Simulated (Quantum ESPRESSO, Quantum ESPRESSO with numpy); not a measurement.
# LaN: band edges, effective masses and transport, part 7 of 7

How do electrons and holes move in LaN? Find the band edges, their curvature and the transport coefficients against doping.

Quantum ESPRESSO 7.5; DFT LDA, scalar-relativistic, plane waves, GBRV ultrasoft pseudopotentials.

So far. Step 6 (Bands along a path): The path shows an indirect gap of 1.17 eV (valence top between M and Γ, conduction bottom at Γ). The least direct gap is 1.43 eV. Step 9 (Curvature at the band edges): The refined gap is 1.165 eV, 11 meV under the value on the ground-state mesh, which misses an extremum. Spin–orbit coupling is left out, and with these heavy atoms it can move the edges and change the masses.

### Step 10. Boltzmann transport at constant relaxation time

The bands are interpolated by star functions and summed on a fine mesh. With rigid bands and one relaxation time τ, the Seebeck coefficient is free of τ and the conductivities scale with it.

This step: DFT LDA, scalar-relativistic, plane waves, GBRV ultrasoft pseudopotentials (Quantum ESPRESSO with numpy post-processing).

This step gave:

```
hole density-of-states mass at 300 K     : 2 m_e, all valleys
electron density-of-states mass at 300 K : 0.662 m_e, all valleys; rough where light
gap used                                 : 1.165 eV
```

Rigid bands, constant relaxation time; rows that the mesh does not resolve are left out; y agrees with x. Transport, by row, the first 40 of 48 rows:

| T (K) | doping (cm^-3, + holes) | mu - E_VBM (eV) | S x (uV/K) | S z (uV/K) | sigma/tau x (1/(Ω m s)) | sigma/tau z (1/(Ω m s)) | kappa_e/tau x (W/(m K s)) | kappa_e/tau z (W/(m K s)) | S² sigma/tau x (W/(m K² s)) | S² sigma/tau z (W/(m K² s)) | R_H, B along z (cm³/C) | Lorenz number (1e-8 V²/K²) | conductivity mass (m_e) | minority/majority carriers | mean S with tau ~ 1/DOS (uV/K) |
| --- | --- | --- | --- | --- | --- | --- | --- | --- | --- | --- | --- | --- | --- | --- | --- |
| 300 | -1.00e21 | 1.642 | -23.2 | -30.4 | 4.60e19 | 1.62e19 | 3.42e14 | 1.28e14 | 2.47e10 | 1.50e10 | -0.00633 | 2.5 | 0.782 | 1.80e-29 | -2.5 |
| 300 | -3.00e20 | 1.396 | -43.3 | -49.7 | 1.68e19 | 4.94e18 | 1.18e14 | 3.51e13 | 3.15e10 | 1.22e10 | -0.0209 | 2.35 | 0.658 | 8.40e-25 | -23.5 |
| 300 | -1.00e20 | 1.276 | -86.4 | -91.7 | 6.19e18 | 1.66e18 | 4.02e13 | 1.11e13 | 4.62e10 | 1.39e10 | -0.0625 | 2.17 | 0.602 | 2.60e-22 | -56.7 |
| 300 | -3.00e19 | 1.205 | -161.2 | -165.3 | 1.94e18 | 5.00e17 | 1.14e13 | 3.06e12 | 5.04e10 | 1.37e10 | -0.208 | 1.97 | 0.58 | 1.30e-20 | -121.8 |
| 300 | -1.00e19 | 1.164 | -245.6 | -249.1 | 6.53e17 | 1.67e17 | 3.67e12 | 9.78e11 | 3.94e10 | 1.04e10 | -0.625 | 1.88 | 0.574 | 2.00e-19 | -200.6 |
| 300 | -3.00e18 | 1.129 | -345.5 | -348.7 | 1.97e17 | 5.02e16 | 1.08e12 | 2.88e11 | 2.35e10 | 6.10e9 | -2.09 | 1.85 | 0.572 | 2.60e-18 | -297.8 |
| 300 | -1.00e18 | 1.099 | -439 | -442.2 | 6.56e16 | 1.67e16 | 3.60e11 | 9.55e10 | 1.26e10 | 3.27e9 | -6.26 | 1.84 | 0.571 | 2.50e-17 | -390.5 |
| 300 | -1.00e17 | 1.039 | -636.9 | -640 | 6.56e15 | 1.67e15 | 3.59e10 | 9.53e9 | 2.66e9 | 6.86e8 | -62.6 | 1.83 | 0.571 | 2.50e-15 | -588 |
| 300 | 1.00e17 | 0.1697 | 812.9 | 805.1 | 4.17e15 | 2.24e15 | 2.38e10 | 1.14e10 | 2.75e9 | 1.46e9 | 54.5 | 1.86 | 0.799 | 2.50e-15 | 768.3 |
| 300 | 1.00e18 | 0.1101 | 614.6 | 606.7 | 4.17e16 | 2.24e16 | 2.38e11 | 1.14e11 | 1.57e10 | 8.26e9 | 5.45 | 1.86 | 0.799 | 2.50e-17 | 570 |
| 300 | 3.00e18 | 0.0815 | 520.1 | 512.2 | 1.25e17 | 6.74e16 | 7.13e11 | 3.43e11 | 3.38e10 | 1.77e10 | 1.82 | 1.86 | 0.799 | 2.80e-18 | 475.7 |
| 300 | 1.00e19 | 0.0497 | 416.9 | 408.8 | 4.17e17 | 2.25e17 | 2.38e12 | 1.14e12 | 7.25e10 | 3.75e10 | 0.545 | 1.86 | 0.798 | 2.40e-19 | 373.1 |
| 300 | 3.00e19 | 0.0194 | 323.9 | 315.2 | 1.25e18 | 6.74e17 | 7.20e12 | 3.46e12 | 1.32e11 | 6.70e10 | 0.182 | 1.87 | 0.797 | 2.50e-20 | 281.7 |
| 300 | 1.00e20 | -0.0182 | 225.3 | 214.9 | 4.22e18 | 2.25e18 | 2.46e13 | 1.19e13 | 2.14e11 | 1.04e11 | 0.0543 | 1.9 | 0.791 | 1.80e-21 | 187.5 |
| 300 | 3.00e20 | -0.0649 | 142.1 | 129.7 | 1.31e19 | 6.67e18 | 7.91e13 | 3.81e13 | 2.64e11 | 1.12e11 | 0.0178 | 1.99 | 0.773 | 9.60e-23 | 110.7 |
| 300 | 1.00e21 | -0.1556 | 68.4 | 60.4 | 4.54e19 | 2.03e19 | 3.00e14 | 1.35e14 | 2.13e11 | 7.41e10 | 0.0051 | 2.21 | 0.761 | 8.70e-25 | 39.7 |
| 600 | -1.00e21 | 1.628 | -50.7 | -81.8 | 4.54e19 | 1.72e19 | 6.86e14 | 3.31e14 | 1.17e11 | 1.15e11 | -0.00635 | 2.63 | 0.782 | 4.90e-15 | -2.7 |
| 600 | -3.00e20 | 1.385 | -85.1 | -97.6 | 1.64e19 | 4.94e18 | 2.15e14 | 7.07e13 | 1.18e11 | 4.71e10 | -0.0211 | 2.21 | 0.673 | 1.80e-12 | -49.9 |
| 600 | -1.00e20 | 1.256 | -150 | -160.7 | 5.94e18 | 1.65e18 | 7.00e13 | 2.13e13 | 1.34e11 | 4.27e10 | -0.0629 | 1.99 | 0.625 | 6.60e-11 | -108.3 |
| 600 | -3.00e19 | 1.165 | -240.9 | -250.5 | 1.84e18 | 4.98e17 | 2.04e13 | 6.07e12 | 1.07e11 | 3.12e10 | -0.209 | 1.87 | 0.607 | 1.30e-9 | -194.4 |
| 600 | -1.00e19 | 1.099 | -331.6 | -340.8 | 6.19e17 | 1.66e17 | 6.71e12 | 1.99e12 | 6.81e10 | 1.93e10 | -0.628 | 1.83 | 0.602 | 1.40e-8 | -283.2 |
| 600 | -3.00e18 | 1.034 | -434 | -443 | 1.86e17 | 4.98e16 | 2.00e12 | 5.92e11 | 3.51e10 | 9.78e9 | -2.09 | 1.81 | 0.6 | 1.60e-7 | -384.7 |
| 600 | -1.00e18 | 0.9759 | -528.2 | -537.2 | 6.22e16 | 1.66e16 | 6.67e11 | 1.97e11 | 1.74e10 | 4.79e9 | -6.28 | 1.81 | 0.599 | 1.50e-6 | -478.8 |
| 600 | -1.00e17 | 0.8565 | -726.2 | -735 | 6.22e15 | 1.66e15 | 6.88e10 | 2.07e10 | 3.28e9 | 8.98e8 | -62.7 | 1.87 | 0.599 | 1.50e-4 | -676.8 |
| 600 | 1.00e17 | 0.4009 | 897.9 | 883.6 | 4.32e15 | 2.12e15 | 5.01e10 | 2.16e10 | 3.48e9 | 1.65e9 | 52.3 | 1.89 | 0.786 | 1.50e-4 | 847.2 |
| 600 | 1.00e18 | 0.2818 | 700 | 685.4 | 4.32e16 | 2.11e16 | 4.70e11 | 2.07e11 | 2.12e10 | 9.93e9 | 5.24 | 1.78 | 0.786 | 1.50e-6 | 651.8 |
| 600 | 3.00e18 | 0.2248 | 605.4 | 590.8 | 1.30e17 | 6.34e16 | 1.41e12 | 6.22e11 | 4.75e10 | 2.21e10 | 1.75 | 1.78 | 0.786 | 1.70e-7 | 557.3 |
| 600 | 1.00e19 | 0.1621 | 501.8 | 487.2 | 4.32e17 | 2.11e17 | 4.70e12 | 2.08e12 | 1.09e11 | 5.02e10 | 0.523 | 1.78 | 0.786 | 1.50e-8 | 453.8 |
| 600 | 3.00e19 | 0.1039 | 407.5 | 393 | 1.30e18 | 6.33e17 | 1.42e13 | 6.25e12 | 2.15e11 | 9.77e10 | 0.174 | 1.78 | 0.786 | 1.60e-9 | 359.7 |
| 600 | 1.00e20 | 0.037 | 305.3 | 290.7 | 4.34e18 | 2.10e18 | 4.78e13 | 2.10e13 | 4.04e11 | 1.77e11 | 0.0521 | 1.8 | 0.785 | 1.30e-10 | 258.1 |
| 600 | 3.00e20 | -0.0331 | 214.7 | 200.5 | 1.31e19 | 6.16e18 | 1.48e14 | 6.47e13 | 6.04e11 | 2.48e11 | 0.0172 | 1.86 | 0.784 | 1.10e-11 | 168.4 |
| 600 | 1.00e21 | -0.1387 | 125.8 | 114 | 4.32e19 | 1.90e19 | 5.34e14 | 2.21e14 | 6.84e11 | 2.46e11 | 0.00496 | 2.04 | 0.802 | 4.40e-13 | 77.9 |
| 900 | -1.00e21 | 1.603 | -76.8 | -135.5 | 4.38e19 | 1.86e19 | 9.43e14 | 5.83e14 | 2.58e11 | 3.41e11 | -0.00646 | 2.58 | 0.796 | 4.90e-10 | -11 |
| 900 | -3.00e20 | 1.365 | -123.9 | -153 | 1.57e19 | 5.03e18 | 3.04e14 | 1.35e14 | 2.42e11 | 1.18e11 | -0.0213 | 2.26 | 0.695 | 3.50e-8 | -74.6 |
| 900 | -1.00e20 | 1.221 | -197.6 | -220 | 5.64e18 | 1.66e18 | 9.89e13 | 3.92e13 | 2.20e11 | 8.05e10 | -0.0635 | 2.04 | 0.654 | 6.80e-7 | -147.1 |
| 900 | -3.00e19 | 1.104 | -293.2 | -313.4 | 1.74e18 | 4.99e17 | 2.92e13 | 1.11e13 | 1.49e11 | 4.90e10 | -0.211 | 1.94 | 0.638 | 1.00e-5 | -241 |
| 900 | -1.00e19 | 1.012 | -385.3 | -404.9 | 5.84e17 | 1.66e17 | 9.76e12 | 3.69e12 | 8.67e10 | 2.73e10 | -0.633 | 1.93 | 0.634 | 9.90e-5 | -332.5 |
| 900 | -3.00e18 | 0.9167 | -486.9 | -505.4 | 1.76e17 | 5.00e16 | 3.28e12 | 1.26e12 | 4.17e10 | 1.28e10 | -2.1 | 2.16 | 0.632 | 0.0011 | -434.9 |
| 900 | -1.00e18 | 0.8315 | -569.4 | -581.4 | 5.96e16 | 1.70e16 | 2.13e12 | 8.87e11 | 1.93e10 | 5.75e9 | -6.15 | 4.2 | 0.627 | 0.01 | -526.8 |
| 900 | -1.00e17 | 0.6899 | -361.4 | -224.6 | 1.22e16 | 3.93e15 | 5.83e12 | 2.33e12 | 1.60e9 | 1.98e8 | -19.9 | 54.7 | - | 0.39 | -617 |

Mean of the diagonal. The Seebeck coefficient by p-type doping:

```
p-type doping (cm^-3)  300 K (μV/K)  600 K (μV/K)  900 K (μV/K)
               1.0e17           810           893           354
               1.0e18           612           695           725
               3.0e18           517           600           650
               1.0e19           414           497           548
               3.0e19           321           403           454
               1.0e20           222           300           352
               3.0e20           138           210           260
               1.0e21          65.8           122           167
```

The density of states has structure finer than the step of the table below, so its rows give means over 0.1 eV, whole bins alone (the curve runs from -1.5 to 2.66 eV). Peaks (eV: height): -1.44: 6.78, -1.26: 6.55, -0.70: 4.85, 2.42: 3.62.

Density of states against energy, zero at the valence-band maximum; means over each step:

energy (eV), density of states (states/eV/cell) and a bar:
```
     -1.4       5.99 ##############################
     -1.3       5.83 #############################
     -1.2       4.96 #########################
     -1.1       3.42 #################
     -1.0       3.49 #################
     -0.9       3.46 #################
     -0.8       3.25 ################
     -0.7       3.54 ##################
     -0.6       2.53 #############
     -0.5       2.13 ###########
     -0.4       1.66 ########
     -0.3       1.27 ######
     -0.2       0.77 ####
     -0.1       0.50 ###
      0.0       0.11 #
      0.1       0.00 
      0.2       0.00 
      0.3       0.00 
      0.4       0.00 
      0.5       0.00 
      0.6       0.00 
      0.7       0.00 
      0.8       0.00 
      0.9       0.00 
      1.0       0.00 
      1.1       0.00 
      1.2       0.04 
      1.3       0.10 
      1.4       0.14 #
      1.5       0.18 #
      1.6       0.23 #
      1.7       0.32 ##
      1.8       0.64 ###
      1.9       1.04 #####
      2.0       1.33 #######
      2.1       2.03 ##########
      2.2       2.38 ############
      2.3       2.99 ###############
      2.4       3.40 #################
      2.5       2.91 ###############
      2.6       2.98 ###############
```

The hot, lightly doped rows show conduction by both carriers. Its onset is set by the gap, which a semilocal level does not get right.

Settings: bands on 14×14×16 points, 2051 star functions (5 a point), sums on 77×77×96; no shift of the gap.

The thermal density-of-states mass of electrons, 0.66 mₑ, agrees with 0.64 mₑ from the curvature and the valley count.

### Step 11. What came out

| Item | Value |
| --- | --- |
| gap | 1.165 eV, indirect |
| valence-band maximum | Γ–M at 0.39 |
| conduction-band minimum | Γ |
| electron masses (mₑ) | 0.394, 0.394, 1.65 |
| hole masses (mₑ) | 0.465, 0.984, 1.09 |
| hole valleys | 4 |
| Seebeck coefficient at 300 K, n-type 1e19 cm⁻³ (x, y, z) | -246, -246, -249 µV/K |
| Seebeck coefficient at 300 K, p-type 1e19 cm⁻³ (x, y, z) | 417, 417, 409 µV/K |

In words: LaN has an indirect gap of 1.17 eV at this level, from Γ–M at 0.39 to Γ, with conductivity masses of 0.53 mₑ (from the curvature) for electrons and 0.73 mₑ for holes. The conduction valley is strongly anisotropic: its heaviest mass is 4.2 times its lightest. At 1e20 cm⁻³ and 300 K the power factor over τ is larger for holes, by a factor of 5.0; equal relaxation times are assumed, which favours heavy bands. At low doping and high temperature, carriers excited across this gap cut the Seebeck coefficient and raise the Lorenz number. Between 1e17 and 1e18 cm⁻³ the Seebeck coefficient of holes falls by 198 µV/K, the (k/e) ln 10 = 198 µV/K a decade of a non-degenerate gas. Semilocal functionals usually give gaps that are too small, and light masses that are too light along with them. Spin–orbit coupling is left out, which can shift and split bands of the heavier elements. An elastic constant combination is negative: this structure is mechanically unstable.

Measured cost of this study's runs, whether or not they are used above (Quantum ESPRESSO's pw.x, LDA, LaN, 4 atoms, cutoff 45 Ry), all on 4 MPI ranks of Intel Xeon Platinum 8488C (Sapphire Rapids), shared host:

| run | k-mesh | dense mesh | runs | wall time |
| --- | --- | --- | --- | --- |
| SCF | 4×4×6 | – | 1 | 12 s |
| cell relaxation | 6×6×6 | – | 1 | 2.6 min |
| SCF | 6×6×6 | – | 1 | 17 s |
| states at fixed density | 14×14×16 | 14×14×16 | 1 | 65 s |
| bands at fixed density | – | – | 4 | 8.7 to 29 s each |

Each time is that of one step. Some steps read the files of earlier runs, which need not all be listed here.

[Launcher and loader lines and one remark on files are left out of these logs.]

[Logs are printed without paths, hosts, clocks, repeated set-up lines and the standing remarks that a program may print on its own settings, such as how far it seeks lower states.]

[Hosts, paths, dates, database ids (printed as entryN), source tags and the programs' standing remarks are cut or masked in the printed files.]
